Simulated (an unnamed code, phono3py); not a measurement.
# Scattering channels in BAs (F-43m), one at a time, part 2 of 6

Aim: with force constants in hand, see how mesh, solver, isotopes and boundaries change the conductivity of BAs.

Measurements to reproduce:
- thermal conductivity 1160 W/m/K near room temperature (given in “Boron isotope effect on the thermal conductivity of boron arsenide single crystals”, 2019, arxiv:1910.02152)
- thermal conductivity 1000 W/m/K near room temperature (given in “Thermal expansion coefficient and lattice anharmonicity of cubic boron arsenide”, 2019, arxiv:1903.01668)

The unnamed code and phono3py 4.10.0; DFT r2SCAN, scalar-relativistic, plane waves, PAW (the session's first sound run).

So far, κ at 300 K (W/m/K): step 3 (relaxation-time solution) 1786; step 5 (isotopes none) 2357.

## (6) Another q-mesh, third order supercell 3×3×3, supercell 6×6×6

Level of this step: DFT r2SCAN, scalar-relativistic, plane waves, PAW; phono3py on the unnamed code's force constants (phono3py).

The q-mesh of the transport sums changes, with the same scattering terms.

Input file phono3py.yaml:

```yaml
phono3py:
  version: "4.10.0"
  frequency_unit_conversion_factor: 15.633302
  symmetry_tolerance: 1.00000e-05

physical_unit:
  atomic_mass: "AMU"
  length: "angstrom"

space_group:
  type: "F-43m"
  number: 216
  Hall_symbol: "F -4 2 3"

primitive_matrix:
- [  1.000000000000000,  0.000000000000000,  0.000000000000000 ]
- [  0.000000000000000,  1.000000000000000,  0.000000000000000 ]
- [  0.000000000000000,  0.000000000000000,  1.000000000000000 ]

supercell_matrix:
- [   3,   0,   0 ]
- [   0,   3,   0 ]
- [   0,   0,   3 ]

# [primitive_cell block left out]
unit_cell:
  lattice:
  - [     0.000000000000000,     2.391917179200000,     2.391917179200000 ] # a
  - [     2.391917179200000,     0.000000000000000,     2.391917179200000 ] # b
  - [     2.391917179200000,     2.391917179200000,     0.000000000000000 ] # c
  points:
  - symbol: B # 1
    coordinates: [  0.000000000000000,  0.000000000000000,  0.000000000000000 ]
    mass: 10.810000
    reduced_to: 1
  - symbol: As # 2
    coordinates: [  0.250000000000000,  0.250000000000000,  0.250000000000000 ]
    mass: 74.921595
    reduced_to: 2

# [supercell block left out]
phonon_supercell_matrix:
- [   6,   0,   0 ]
- [   0,   6,   0 ]
- [   0,   0,   6 ]

# [phonon_primitive_cell block left out]
# [phonon_supercell block left out]
nac:
  born_effective_charge:
  - # 1 (B)
    - [ -0.371683433649661,  0.000000000000000,  0.000000000000000 ]
    - [  0.000000000000000, -0.371683433649661,  0.000000000000000 ]
    - [  0.000000000000000,  0.000000000000000, -0.371683433649661 ]
  - # 2 (As)
    - [  0.371683433649661,  0.000000000000000,  0.000000000000000 ]
    - [  0.000000000000000,  0.371683433649661,  0.000000000000000 ]
    - [  0.000000000000000,  0.000000000000000,  0.371683433649661 ]
  dielectric_constant:
    - [  9.318114427718164,  0.000000000000000,  0.000000000000000 ]
    - [  0.000000000000000,  9.318114427718164,  0.000000000000000 ]
    - [  0.000000000000000,  0.000000000000000,  9.318114427718163 ]
  unit_conversion_factor: 14.399645
```

The run is started by

```sh
$ phono3py phono3py.yaml --mesh 5 5 5 --br --isotope --ts 100 300 600
```

Output:

```text
[banner, memory and clock lines left out]
Rust backend (phonors) using rayon (8 threads).
Running in phono3py.load mode.
Spglib version 2.8.0
----------------------------- General settings -----------------------------
Run mode: conductivity-RTA
HDF5 data compression filter: gzip
Crystal structure was read from "phono3py.yaml".
Supercell (dim): [3 3 3]
Phonon supercell (dim-fc2): [6 6 6]
Primitive matrix:
  [1. 0. 0.]
  [0. 1. 0.]
  [0. 0. 1.]
Spacegroup: F-43m (216)
Use -v option to watch primitive cell, unit cell, and supercell structures.
NAC parameters were read from "phono3py.yaml".
fc3 was read from "fc3.hdf5".
fc2 was read from "fc2.hdf5".
----------------------------- Force constants ------------------------------
Max drift of fc3: -0.00040000 (xyz) -0.00040000 (xyz) -0.00040000 (xzy)
Max drift of fc2: 0.00240000 (xx) 0.00240000 (xx)
--------------------------- Calculation settings ---------------------------
Non-analytical term correction (NAC): True
NAC unit conversion factor:  14.39964
BZ integration: Tetrahedron-method
Temperature:  100.0  300.0  600.0
Cutoff frequency: 0.01
Mesh sampling: [ 5 5 5 ]
Generating grid system ... [ 5 5 5 ]
fc3-r2q-transformation over three atoms: True
========================== Warning ==========================
 Phonon frequency of band index 1 at Gamma is calculated to be 0.033755.
 But this frequency is forced to be zero.
========================== Warning ==========================
 Phonon frequency of band index 2 at Gamma is calculated to be 0.033755.
 But this frequency is forced to be zero.
========================== Warning ==========================
 Phonon frequency of band index 3 at Gamma is calculated to be 0.033755.
 But this frequency is forced to be zero.
--------------------------- Phonon calculations ----------------------------
  PRB 50, 13035(R) (1994), PRB 55, 10355 (1997)
  G-cutoff distance: 1.38, Number of G-points: 307, Lambda: 0.44
Running harmonic phonon calculations...
-------------------- Lattice thermal conductivity (RTA) --------------------
Running heat capacity calculations...
Running velocity calculations...
Running isotope scattering calculations with tetrahedron method...
======================= Grid point 0 (1/10) =======================
q-point: ( 0.00  0.00  0.00)
Boundary mean free path (millimeter): 1000.000
Mass variance parameters: 1.35e-03 0.00e+00
Number of triplets: 10
Frequency     group velocity (x, y, z)     |gv|
   0.034   (  -0.000    0.000    0.000)    0.000
   0.034   (   0.000    0.000   -0.000)    0.000
   0.034   (   0.000    0.000   -0.000)    0.000
  20.960   (   0.000   -0.000   -0.000)    0.000
  20.960   (   0.000    0.000   -0.000)    0.000
  20.960   (  -0.000    0.000    0.000)    0.000
======================= Grid point 1 (2/10) =======================
q-point: ( 0.20  0.00  0.00)
Boundary mean free path (millimeter): 1000.000
Mass variance parameters: 1.35e-03 0.00e+00
Number of triplets: 19
Frequency     group velocity (x, y, z)     |gv|
   3.004   ( -16.890   16.890   16.890)   29.255
   3.004   ( -16.890   16.890   16.890)   29.255
   5.570   ( -38.356   38.356   38.356)   66.434
  20.486   (   4.970   -4.970   -4.970)    8.609
  20.486   (   4.970   -4.970   -4.970)    8.609
  21.128   (  -0.522    0.522    0.522)    0.904
[7 grid points left out]
======================= Grid point 40 (10/10) =======================
q-point: ( 0.60  0.40  0.20)
Boundary mean free path (millimeter): 1000.000
Mass variance parameters: 1.35e-03 0.00e+00
Number of triplets: 39
Frequency     group velocity (x, y, z)     |gv|
   6.436   (  -0.000    0.395   18.418)   18.422
   7.257   (  -0.000   25.518    8.892)   27.023
   8.337   (   0.000  -12.673    7.224)   14.588
  18.844   (  -0.000   -2.473   -8.718)    9.062
  18.948   (   0.000    0.588   -7.185)    7.209
  21.152   (   0.000   -6.013    2.361)    6.460
=================== End of collection of collisions ===================
----------- Thermal conductivity (W/m-k) with tetrahedron method -----------
#  T(K)        xx         yy         zz         yz         xz         xy
  100.0    2678.486   2678.486   2678.486      0.000     -0.000     -0.000
  300.0    2598.378   2598.378   2598.378      0.000     -0.000     -0.000
  600.0    1777.882   1777.882   1777.882      0.000     -0.000     -0.000

Thermal conductivity related properties were written into
"kappa-m555.hdf5".
Summary of calculation was written in "phono3py.yaml".
```

Elapsed: 2.2 s, on 8 threads of Arm Neoverse V1, shared host; peak memory 0.1 GiB; 2.4 s of CPU time.

Numbers from this step:

* κ at 300 K: 2598 W/m/K
* κ xx, yy, zz at 300 K: 2598, 2598, 2598 W/m/K

W/m/K. Kappa, by row:

```csv
T (K),xx,yy,zz,yz,xz,xy
100,2678,2678,2678,0,0,0
300,2598,2598,2598,0,0,0
600,1778,1778,1778,0,0,0
```

This mesh is too coarse for the transport sums: κ at 300 K comes out at 2598 against 1786 W/(m K) in the base run.

## (7) Another q-mesh, third order supercell 3×3×3, supercell 6×6×6 (run 2)

The q-mesh of the transport sums changes, with the same scattering terms.

phono3py.yaml is that of step 6.

The run is started by

```sh
$ phono3py phono3py.yaml --mesh 7 7 7 --br --isotope --ts 100 300 600
```

Output:

```text
[banner, memory and clock lines left out]
Rust backend (phonors) using rayon (8 threads).
Running in phono3py.load mode.
Spglib version 2.8.0
----------------------------- General settings -----------------------------
Run mode: conductivity-RTA
HDF5 data compression filter: gzip
Crystal structure was read from "phono3py.yaml".
Supercell (dim): [3 3 3]
Phonon supercell (dim-fc2): [6 6 6]
Primitive matrix:
  [1. 0. 0.]
  [0. 1. 0.]
  [0. 0. 1.]
Spacegroup: F-43m (216)
Use -v option to watch primitive cell, unit cell, and supercell structures.
[...]
18.895   (  -6.033   -0.490   -0.000)    6.053
  21.169   (   0.435   -5.432   -0.000)    5.449
=================== End of collection of collisions ===================
----------- Thermal conductivity (W/m-k) with tetrahedron method -----------
#  T(K)        xx         yy         zz         yz         xz         xy
  100.0    3156.519   3156.519   3156.519      0.000      0.000     -0.000
  300.0    2378.844   2378.844   2378.844      0.000     -0.000     -0.000
  600.0    1468.707   1468.707   1468.707      0.000     -0.000     -0.000

Thermal conductivity related properties were written into
"kappa-m777.hdf5".
Summary of calculation was written in "phono3py.yaml".
```

It took 2.2 s on 8 threads; peak memory 0.1 GiB; 2.9 s of CPU time.

This mesh is too coarse for the transport sums: κ at 300 K comes out at 2379 against 1786 W/(m K) in the base run.

## (8) Another q-mesh, third order supercell 3×3×3, supercell 6×6×6 (run 3)

The q-mesh of the transport sums changes, with the same scattering terms.

phono3py.yaml is that of step 7.

The run is started by

```sh
$ phono3py phono3py.yaml --mesh 11 11 11 --br --isotope --ts 100 300 600
```

Output:

```text
[banner, memory and clock lines left out]
Rust backend (phonors) using rayon (8 threads).
Running in phono3py.load mode.
Spglib version 2.8.0
----------------------------- General settings -----------------------------
Run mode: conductivity-RTA
HDF5 data compression filter: gzip
Crystal structure was read from "phono3py.yaml".
Supercell (dim): [3 3 3]
Phonon supercell (dim-fc2): [6 6 6]
Primitive matrix:
  [1. 0. 0.]
  [0. 1. 0.]
  [0. 0. 1.]
Spacegroup: F-43m (216)
Use -v option to watch primitive cell, unit cell, and supercell structures.
[...]
18.838   (  -3.855   -0.290   -0.000)    3.866
  21.150   (   0.419   -3.465   -0.000)    3.490
=================== End of collection of collisions ===================
----------- Thermal conductivity (W/m-k) with tetrahedron method -----------
#  T(K)        xx         yy         zz         yz         xz         xy
  100.0    3071.419   3071.419   3071.419      0.000     -0.000     -0.000
  300.0    1927.943   1927.943   1927.943      0.000     -0.000     -0.000
  600.0    1136.812   1136.812   1136.812      0.000     -0.000     -0.000

Thermal conductivity related properties were written into
"kappa-m111111.hdf5".
Summary of calculation was written in "phono3py.yaml".
```

Wall time 3.3 s (8 threads); peak memory 0.1 GiB.

κ at 300 K goes from 1786 in the base run to 1928 W/(m K).

## (9) Another q-mesh, third order supercell 3×3×3, supercell 6×6×6 (run 4)

The q-mesh of the transport sums changes, with the same scattering terms.

phono3py.yaml is that of step 8.

The run is started by

```sh
$ phono3py phono3py.yaml --mesh 15 15 15 --br --isotope --ts 100 300 600
```

Output:

```text
[banner, memory and clock lines left out]
Rust backend (phonors) using rayon (8 threads).
Running in phono3py.load mode.
Spglib version 2.8.0
----------------------------- General settings -----------------------------
Run mode: conductivity-RTA
HDF5 data compression filter: gzip
Crystal structure was read from "phono3py.yaml".
Supercell (dim): [3 3 3]
Phonon supercell (dim-fc2): [6 6 6]
Primitive matrix:
  [1. 0. 0.]
  [0. 1. 0.]
  [0. 0. 1.]
Spacegroup: F-43m (216)
Use -v option to watch primitive cell, unit cell, and supercell structures.
[...]
18.821   (  -2.763   -0.140   -0.000)    2.766
  21.144   (   0.388   -2.490   -0.000)    2.520
=================== End of collection of collisions ===================
----------- Thermal conductivity (W/m-k) with tetrahedron method -----------
#  T(K)        xx         yy         zz         yz         xz         xy
  100.0    3125.086   3125.086   3125.086      0.000     -0.000     -0.000
  300.0    1830.178   1830.178   1830.178      0.000     -0.000     -0.000
  600.0    1062.759   1062.759   1062.759      0.000     -0.000     -0.000

Thermal conductivity related properties were written into
"kappa-m151515.hdf5".
Summary of calculation was written in "phono3py.yaml".
```

Wall time 8.9 s (8 threads); peak memory 0.1 GiB.

κ at 300 K goes from 1786 in the base run to 1830 W/(m K).

## (10) Another q-mesh, third order supercell 3×3×3, supercell 6×6×6 (run 5)

The q-mesh of the transport sums changes, with the same scattering terms.

phono3py.yaml is that of step 9.

The run is started by

```sh
$ phono3py phono3py.yaml --mesh 21 21 21 --br --isotope --ts 100 300 600
```

Output:

```text
[banner, memory and clock lines left out]
Rust backend (phonors) using rayon (8 threads).
Running in phono3py.load mode.
Spglib version 2.8.0
----------------------------- General settings -----------------------------
Run mode: conductivity-RTA
HDF5 data compression filter: gzip
Crystal structure was read from "phono3py.yaml".
Supercell (dim): [3 3 3]
Phonon supercell (dim-fc2): [6 6 6]
Primitive matrix:
  [1. 0. 0.]
  [0. 1. 0.]
  [0. 0. 1.]
Spacegroup: F-43m (216)
Use -v option to watch primitive cell, unit cell, and supercell structures.
[...]
18.811   (   0.000    0.080   -1.794)    1.796
  21.140   (   0.000   -1.525    0.544)    1.619
=================== End of collection of collisions ===================
----------- Thermal conductivity (W/m-k) with tetrahedron method -----------
#  T(K)        xx         yy         zz         yz         xz         xy
  100.0    3148.927   3148.927   3148.927      0.000     -0.000     -0.000
  300.0    1785.209   1785.209   1785.209      0.000     -0.000     -0.000
  600.0    1025.994   1025.994   1025.994      0.000     -0.000     -0.000

Thermal conductivity related properties were written into
"kappa-m212121.hdf5".
Summary of calculation was written in "phono3py.yaml".
```

Run time: 48 s. Hardware: 8 threads; peak memory 0.11 GiB.

κ at 300 K goes from 1786 in the base run to 1785 W/(m K).

## (11) Another q-mesh, third order supercell 3×3×3, supercell 6×6×6 (run 6)

The q-mesh of the transport sums changes, with the same scattering terms.

phono3py.yaml is that of step 10.

The run is started by

```sh
$ phono3py phono3py.yaml --mesh 25 25 25 --br --isotope --ts 100 300 600
```

Output:

```text
[banner, memory and clock lines left out]
Rust backend (phonors) using rayon (8 threads).
Running in phono3py.load mode.
Spglib version 2.8.0
----------------------------- General settings -----------------------------
Run mode: conductivity-RTA
HDF5 data compression filter: gzip
Crystal structure was read from "phono3py.yaml".
Supercell (dim): [3 3 3]
Phonon supercell (dim-fc2): [6 6 6]
Primitive matrix:
  [1. 0. 0.]
  [0. 1. 0.]
  [0. 0. 1.]
Spacegroup: F-43m (216)
Use -v option to watch primitive cell, unit cell, and supercell structures.
[...]
18.808   (   0.000    0.063   -1.514)    1.515
  21.140   (   0.000   -1.293    0.447)    1.368
=================== End of collection of collisions ===================
----------- Thermal conductivity (W/m-k) with tetrahedron method -----------
#  T(K)        xx         yy         zz         yz         xz         xy
  100.0    3192.703   3192.703   3192.703      0.000     -0.000     -0.000
  300.0    1779.785   1779.785   1779.785      0.000     -0.000     -0.000
  600.0    1019.707   1019.707   1019.707      0.000     -0.000     -0.000

Thermal conductivity related properties were written into
"kappa-m252525.hdf5".
Summary of calculation was written in "phono3py.yaml".
```

The job ended after 2.1 min (8 threads; peak memory 0.12 GiB; 15 min of CPU time).

W/m/K. Kappa, by row:

```csv
T (K),xx,yy,zz,yz,xz,xy
100,3193,3193,3193,0,0,0
300,1780,1780,1780,0,0,0
600,1020,1020,1020,0,0,0
```

κ at 300 K goes from 1786 in the base run to 1780 W/(m K).

## (12) Mesh convergence

This step: DFT r2SCAN, scalar-relativistic, plane waves, PAW (phono3py 4.10.0).

Series, by row:

```csv
mesh points along each axis,kappa at 100 K (W/m/K),kappa at 300 K (W/m/K),kappa at 600 K (W/m/K),seconds
5,2678,2598,1778,2.21
7,3157,2379,1469,2.22
11,3071,1928,1137,3.31
15,3125,1830,1063,8.91
21,3149,1785,1026,48.26
25,3193,1780,1020,125.3
```

(Part 2 of 6 ends here.)

[Logs are printed without paths, hosts, clocks, repeated set-up lines and the standing remarks that a program may print on its own settings, such as how far it seeks lower states.]

[Hosts, paths, dates, database ids (printed as entryN), source tags and the programs' standing remarks are cut or masked in the printed files.]

[A step with changed settings may run another functional than the one named; its input shows which.]

[Pressures of single members of a volume series are the stress at the run's cutoff; with an incomplete basis they can lie off −dE/dV of the same runs, and they are not shown converged.]
